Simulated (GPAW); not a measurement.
# Calculated records

```json
{"subject": "A GW chain in GPAW: GaP (R-3m)", "lattice_ang": [[1.943, 1.1218, 6.4308], [-1.943, 1.1218, 6.4308], [0.0, -2.2436, 6.4308]], "atoms": [["Ga", 0.4354, 0.4354, 0.4354], ["Ga", 0.5646, 0.5646, 0.5646], ["P", 0.0574, 0.0574, 0.0574], ["P", 0.9426, 0.9426, 0.9426]], "method": "DFT, LDA, plane waves, PAW (and 1 further level or step)", "program": "GPAW 26.7.0", "settings_of_one_run": "cutoff 450 eV, GPAW PAW setups 1.2.1 data release, 4×4×4 k-mesh, nbands 110", "cost": "3 runs, 2.6 min in all on 4 MPI ranks of Arm Neoverse V2, shared host (the runs of this entry)", "notes": "The cell and positions are those that the Materials Project relaxed with its own functionals (PBE, PBE+U or r2SCAN), kept fixed. This is not the form that GaP usually takes at ambient conditions. Limits: no spin-orbit coupling. Bands and cutoff are finite, so the gap is not at the basis limit. The miss can reach some tenths of an eV and take either sign; the mesh is an error of its own.", "results": {"lda_gap": "0.72 eV, indirect", "g0w0_gap_on_the_mesh": "1.17 eV", "gw_settings": "4×4×4 mesh, 100 bands, screening to 65 eV, Godby-Needs plasmon pole", "known_limits": "not at the basis limit; no spin-orbit coupling"}}
```

[Paths, hosts, dates, memory and timing lines, banners, echoed tables and standing remarks are left out of the program output.]

[Logs are printed without paths, hosts, clocks, repeated set-up lines and the standing remarks that a program may print on its own settings, such as how far it seeks lower states.]

[Runs of the session that timed out or met a known fault of the program may be left out.]

[Hosts, paths, dates, database ids (printed as entryN), source tags and the programs' standing remarks are cut or masked in the printed files.]
